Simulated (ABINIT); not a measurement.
Planning a run of ABINIT 10.8.3.22 (patched build) on BeTe (F-43m). The input:

```
acell 3*1.0 Angstrom
rprim 
  0.000000000000 2.770000000000 2.770000000000
  2.770000000000 0.000000000000 2.770000000000
  2.770000000000 2.770000000000 -0.000000000000
ntypat 2
znucl 4 52
natom 2
typat 1 2
xred 
  0.000000000000 0.000000000000 0.000000000000
  0.250000000000 0.250000000000 0.250000000000
pp_dirpath "pseudos"
pseudos "Be.upf, Te.upf"
ecut 38
ngkpt 4 4 4
nshiftk 1
shiftk 0 0 0
kptopt 1
chksymbreak 0
istwfk *1
occopt 1
irdwfk 1
optdriver 4
nband 24
gwcalctyp 0
ecutsigx 38
symsigma 0
nkptgw 2
kptgw 
  0.0000000000 0.0000000000 0.0000000000
  0.5000000000 0.5000000000 0.0000000000
bdgw 
  8 13
  9 12
ecuteps 3.2
irdscr 1
ppmodel 1
indata_prefix "in"
outdata_prefix "out"
tmpdata_prefix "tmp"
```

The database entry behind the starting cell differs from later determinations by our own check (an axis about 1.5 % short against later determinations), so it need not match the best structure at ambient conditions.

```sh
abinit run.abi > log
```

Q: How long will it take on 1 MPI rank of Arm Neoverse V1, shared host, and how much memory?

It took 16 s; on shared hardware allow 7.9 s to 32 s. Peak host memory was 0.23 GiB.

[Paths, hosts, dates, memory and timing lines, banners, echoed tables and standing remarks are left out of the program output.]

[Logs are printed without paths, hosts, clocks, repeated set-up lines and the standing remarks that a program may print on its own settings, such as how far it seeks lower states.]

[Runs of the session that timed out or met a known fault of the program may be left out.]

[Hosts, paths, dates, database ids (printed as entryN), source tags and the programs' standing remarks are cut or masked in the printed files.]

[G0W0 gaps are taken among the corrected bands and points alone; a level outside them can change the order at an edge.]

[Where the unnamed code stands beside ABINIT at settings called matched, ABINIT's density can come from a denser mesh and the files from another edition; pairs whose starting gaps differed by over 0.03 eV were left out, so agreement reads better than it is.]
